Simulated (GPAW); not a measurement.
# Near-edge structure at the Sn K edge of SnS (Fm-3m)

Aim: the dependence of the Sn K near-edge features of SnS (Fm-3m) on volume.

Calculated with GPAW 26.7.0; X-ray absorption from dipole matrix elements to empty bands, plane-wave PAW LDA.

**1. Set-up**

It takes space group Fm-3m (No. 225, cubic). Conventional cell: a = 5.800 Å, b = 5.800 Å, c = 5.800 Å, α = 90.00°, β = 90.00°, γ = 90.00°. Sn has 6 S at 2.90 Å nearest. Nearest to S lie 6 Sn at 2.90 Å. Farther neighbours and most contacts between anions are not listed.

As a file:

```cif
data_structure
_symmetry_space_group_name_H-M 'P 1'
_symmetry_Int_Tables_number 1
_cell_length_a 4.1012
_cell_length_b 4.1012
_cell_length_c 4.1012
_cell_angle_alpha 60.000
_cell_angle_beta 60.000
_cell_angle_gamma 60.000
_cell_volume 48.78
loop_
_atom_site_label
_atom_site_type_symbol
_atom_site_fract_x
_atom_site_fract_y
_atom_site_fract_z
_atom_site_occupancy
Sn1 Sn 0.50000 0.50000 0.50000 1
S2 S 0.00000 0.00000 0.00000 1
```

**2. The field without a hole**

A plain self-consistent run shows whether there is a gap, which decides the set-up of the core-hole run.

scf.py

```python
import numpy as np
from ase import Atoms
from ase.parallel import parprint, paropen
from gpaw import GPAW, PW, FermiDirac, Mixer, MixerDif, setup_paths
from gpaw.test import gen
setup_paths.insert(0, '.')
gen('Sn', name='nch1s', xcname='LDA', corehole=(1, 0, 0), write_xml=True)
from gpaw.mpi import world
world.barrier()

atoms = Atoms('SnS',
    cell=[[0, 2.9, 2.9],
     [2.9, 0, 2.9],
     [2.9, 2.9, 0]],
    scaled_positions=[[0.5, 0.5, 0.5],
     [0, 0, 0]],
    pbc=True)
atoms.calc = calc = GPAW(legacy_gpaw=True, mode=PW(430, force_complex_dtype=True), xc='LDA', setups={0: 'nch1s'},
    kpts={'size': (7, 7, 7), 'gamma': True}, occupations=FermiDirac(0.05),
    charge=0, mixer=Mixer(0.1, 5, 50), maxiter=150,
    convergence={'density': 0.0001, 'eigenstates': 1e-6}, txt='scf.txt')
energy = atoms.get_potential_energy() + calc.get_reference_energy()
ef = calc.get_fermi_level()
out = dict(energy=energy, fermi=ef, forces=atoms.get_forces().tolist())
parprint(f'all-electron energy {energy:.4f} eV, Fermi level {ef:.4f} eV')
ev = np.array([[calc.get_eigenvalues(k, s) for k in range(len(calc.get_ibz_k_points()))] for s in range(calc.get_number_of_spins())])
out['homo'], out['lumo'], out['counts'] = ev[ev < ef].max(), ev[ev > ef].min(), sorted(set((ev < ef).sum((0, 2)).tolist()))
out['filled'] = (ev[:, 0] < ef).sum(1).tolist()
import json
with paropen('out.json', 'w') as f:
    json.dump(out, f)
```

On the command line:

```
OMP_NUM_THREADS=1 mpirun -n 4 gpaw python scf.py
```

Numbers of over 12 decimals in the logs are rounded to 6 here.

Log:

```text
Input parameters:
  convergence: {density: 0.0001,
                eigenstates: 1e-06}
  kpts: {gamma: True,
         size: (7, 7, 7)}
  maxiter: 150
  mixer: {backend: pulay,
          beta: 0.1,
          method: separate,
          nmaxold: 5,
          weight: 50}
  mode: {ecut: 430.0,
         force_complex_dtype: True,
         name: pw}
  occupations: {fixmagmom: False,
                name: fermi-dirac,
                width: 0.05}
  setups: {0: nch1s}

Initialize ...

[... PAW data sets ...]

Reference energy: -178690.170754  # eV

Spin-paired calculation

[... convergence settings ...]
Symmetries present (total): 48
  [... symmetry matrices ...]

343 k-points: 7 x 7 x 7 Monkhorst-Pack grid
20 k-points in the irreducible part of the Brillouin zone
       k-points in crystal coordinates                weights
   0:     0.00000000    0.00000000    0.00000000          1/343
   1:     0.14285714    0.14285714    0.00000000          6/343
   2:     0.14285714    0.14285714    0.14285714          8/343
   3:     0.28571429    0.14285714    0.14285714         12/343
   4:     0.28571429    0.28571429    0.00000000          6/343
   5:     0.28571429    0.28571429    0.14285714         24/343
   6:     0.28571429    0.28571429    0.28571429          8/343
   7:     0.42857143   -0.28571429   -0.28571429         12/343
   8:     0.42857143    0.28571429   -0.42857143         48/343
   9:     0.42857143    0.28571429   -0.28571429         24/343
          ...
  19:     0.42857143    0.42857143    0.42857143          8/343

Wave functions: Plane wave expansion
  Cutoff energy: 430.000 eV
  Number of coefficients (min, max): 965, 998
  Pulay-stress correction: 0.000000 eV/Ang^3 (de/decut=0.000000)
  Using FFTW library
  Wavefunction extrapolation:
    Improved wavefunction reuse through dual PAW basis

Occupation numbers: Fermi-Dirac:
  width: 0.0500  # eV

Eigensolver
   Davidson(niter=2)

Densities:
  Coarse grid: 20*20*20 grid
  Fine grid: 40*40*40 grid
  Total Charge: 0.000000

Density mixing:
  Method: separate
  Backend: pulay
  Linear mixing parameter: 0.1
  old densities: 5
  Width of damping distribution: 1.1
  Damping of long wavelength oscillations: 50

[... Hamiltonian set-up ...]
Number of atoms: 2
Number of atomic orbitals: 13
Number of bands in calculation: 13
Number of valence electrons: 20
Bands to converge: occupied

... initialized

Initializing position-dependent things.

Density initialized from atomic densities
Creating initial wave functions:
  13 bands from LCAO basis set

                Sn

       S

Atomic positions and initial magnetic moments

Positions:
   0 Sn     2.900000    2.900000    2.900000    ( 0.0000,  0.0000,  0.0000)
   1 S      0.000000    0.000000    0.000000    ( 0.0000,  0.0000,  0.0000)

Unit cell:
           periodic     x           y           z      points  spacing
  1. axis:    yes    0.000000    2.900000    2.900000    20     0.1674
  2. axis:    yes    2.900000    0.000000    2.900000    20     0.1674
  3. axis:    yes    2.900000    2.900000    0.000000    20     0.1674

  Lengths:   4.101219   4.101219   4.101219
  Angles:   60.000000  60.000000  60.000000

Effective grid spacing dv^(1/3) = 0.1827

iter:   1   -10.442969
iter:   2   -10.328605   -1.29  -1.25
iter:   3   -10.188560   -1.89  -1.36
iter:   4   -10.182878   -2.53  -1.69
iter:   5   -10.179522c  -3.93  -1.95
iter:   6   -10.179533c  -4.78  -2.98
iter:   7   -10.179471c  -5.14  -2.95
iter:   8   -10.179468c  -6.59c -3.48
iter:   9   -10.179467c  -7.54c -4.21c

Converged after 9 iterations.

Dipole moment: (0.000000, 0.000000, 0.000000) |e|*Ang

Energy contributions relative to reference atoms: (reference = -178690.170754)

Kinetic:         +8.828430
Potential:       -9.687360
External:        +0.000000
XC:              -9.402697
Entropy (-ST):   -0.000022
Local:           +0.082172
SIC:             +0.000000
--------------------------
Free energy:    -10.179478
Extrapolated:   -10.179467

Showing only first 2 kpts
 Kpt  Band  Eigenvalues  Occupancy
  0     8      3.49492    2.00000
  0     9      3.49492    2.00000
  0    10     10.73910    0.00000
  0    11     10.73910    0.00000

  1     8      3.19172    2.00000
  1     9      4.74553    2.00000
  1    10      8.22665    0.00000
  1    11     10.41675    0.00000

Fermi level: 6.28695

Gap: 0.885 eV
Transition (v -> c):
  (s=0, k=12, n=9, [0.43, 0.29, 0.29]) -> (s=0, k=12, n=10, [0.43, 0.29, 0.29])
No difference between direct/indirect transitions

Forces in eV/Ang:
  0 Sn   -0.00000    0.00000    0.00000
  1 S    -0.00000    0.00000   -0.00000
Scalar-relativistic atomic LDA calculation for Sn (Tin, Z=50)
Core hole in 1s state (1s occupation: 2.0)
750 radial gridpoints.
|------------------------------------------------|
|------------------------------------------------|
[... the atom generator's iteration count ...]

Energy contributions:
-------------------------
Kinetic:    +6433.602378
XC:          -159.347132
Potential: -12443.201828
-------------------------
Total:      -6168.946582

state      eigenvalue         ekin         rmax
-----------------------------------------------
1s^2.0 : -1063.730537  1353.317949        0.019
2s^2.0 :  -160.675785   281.234255        0.106
2p^6.0 :  -144.457695   266.941499        0.085
3s^2.0 :   -30.987638    80.007389        0.308
3p^6.0 :   -25.667637    74.293258        0.301
3d^10.0:   -17.408854    67.551481        0.251
4s^2.0 :    -4.906972    21.601013        0.745
4p^6.0 :    -3.291998    18.274761        0.788
4d^10.0:    -0.952163    12.016196        0.887
5s^2.0 :    -0.396843     2.800661        2.004
5p^2.0 :    -0.142200     1.472983        2.539
-----------------------------------------------
(units: Bohr and Hartree)

Generating PAW setup
Kinetic energy of the core from tauc = 6485.771847
Cutoffs:
rc(s)=2.270
rc(p)=2.400
rc(d)=2.240
rc(vbar)=2.250
rc(comp)=2.260
rc(nct)=2.400

Kinetic energy of the core states: 6304.893134
Charge: 0.0
Core electrons: 36.0
Valence electrons: 14.0
Pseudo-core charge: 0.328396
Shape function alpha=1.958
Pseudo-electron charge 6.835440
state    eigenvalue         norm
--------------------------------
5s(2) :    -0.396843     1.152734
*s    :     0.603157
5p(2) :    -0.142200     1.024228
*p    :     0.857800
4d(10):    -0.952163     0.215312
*d    :     0.047837
--------------------------------

Diagonalizing with gridspacing h=0.050

state   all-electron     PAW
-------------------------------
5s:      -0.396843    -0.397377
5p:      -0.142200    -0.142842
4d:      -0.952163    -0.953074
*f:                    0.066259
-------------------------------
all-electron energy -178700.3502 eV, Fermi level 6.2869 eV
```

Wall time 4.8 s (4 MPI ranks of Intel Xeon Platinum 8488C (Sapphire Rapids), shared host); peak memory 0.17 GiB.

The mesh shows a gap of 0.88 eV, so the hole is first treated in a charged cell, without the excited electron.

**3. Reference energy of the supercell**

The photon energy needs a difference of total energies, so the cell and mesh of the coming hole run are first run without a hole.

scf.py: that of step 2 with these lines changed.

```diff
@@ -10,11 +10,17 @@
 
-atoms = Atoms('SnS',
-    cell=[[0, 2.9, 2.9],
-     [2.9, 0, 2.9],
-     [2.9, 2.9, 0]],
+atoms = Atoms('Sn4S4',
+    cell=[[0, -5.8, 0],
+     [-5.8, 0, 0],
+     [0, 0, -5.8]],
     scaled_positions=[[0.5, 0.5, 0.5],
-     [0, 0, 0]],
+     [0, 0.5, 0],
+     [0.5, 0, 0],
+     [0, 0, 0.5],
+     [0, 0, 0],
+     [0.5, 0, 0.5],
+     [0, 0.5, 0.5],
+     [0.5, 0.5, 0]],
     pbc=True)
 atoms.calc = calc = GPAW(legacy_gpaw=True, mode=PW(430, force_complex_dtype=True), xc='LDA', setups={0: 'nch1s'},
-    kpts={'size': (7, 7, 7), 'gamma': True}, occupations=FermiDirac(0.05),
+    kpts={'size': (3, 3, 3), 'gamma': True}, occupations=FermiDirac(0.02),
     charge=0, mixer=Mixer(0.1, 5, 50), maxiter=150,
```

Log:

```text
Input parameters:
  convergence: {density: 0.0001,
                eigenstates: 1e-06}
  kpts: {gamma: True,
         size: (3, 3, 3)}
  maxiter: 150
  mixer: {backend: pulay,
          beta: 0.1,
          method: separate,
          nmaxold: 5,
          weight: 50}
  mode: {ecut: 430.0,
         force_complex_dtype: True,
         name: pw}
  occupations: {fixmagmom: False,
                name: fermi-dirac,
[...]
*s    :     0.603157
5p(2) :    -0.142200     1.024228
*p    :     0.857800
4d(10):    -0.952163     0.215312
*d    :     0.047837
--------------------------------

Diagonalizing with gridspacing h=0.050

state   all-electron     PAW
-------------------------------
5s:      -0.396843    -0.397377
5p:      -0.142200    -0.142842
4d:      -0.952163    -0.953074
*f:                    0.066259
-------------------------------
all-electron energy -714801.9148 eV, Fermi level 6.2203 eV
[key lines of the parts left out:]
Converged after 9 iterations.
Dipole moment: (-0.000000, -0.000000, -0.000000) |e|*Ang
Free energy:    -41.231736
Fermi level: 6.22032
```

Wall time 6.5 s (4 MPI ranks); peak memory 0.23 GiB; 25 s of CPU time.

Reference energy: -714801.915 eV with the cores included.

[end of part 1 of 3]

[Banner, clock and machine lines of the logs are left out without a mark of their own.]

[Logs are printed without paths, hosts, clocks, repeated set-up lines and the standing remarks that a program may print on its own settings, such as how far it seeks lower states.]

[Hosts, paths, dates, database ids (printed as entryN), source tags and the programs' standing remarks are cut or masked in the printed files.]

[Lists of maxima count a maximum above −3 eV only where it reaches 4 % of the highest in the window and stands out from its surroundings by 2 % of it (1.5 % where it reaches 55 %); shoulders and weaker maxima are passed over, and of the rest the first, up to two pre-edge ones and the few strongest are named.]
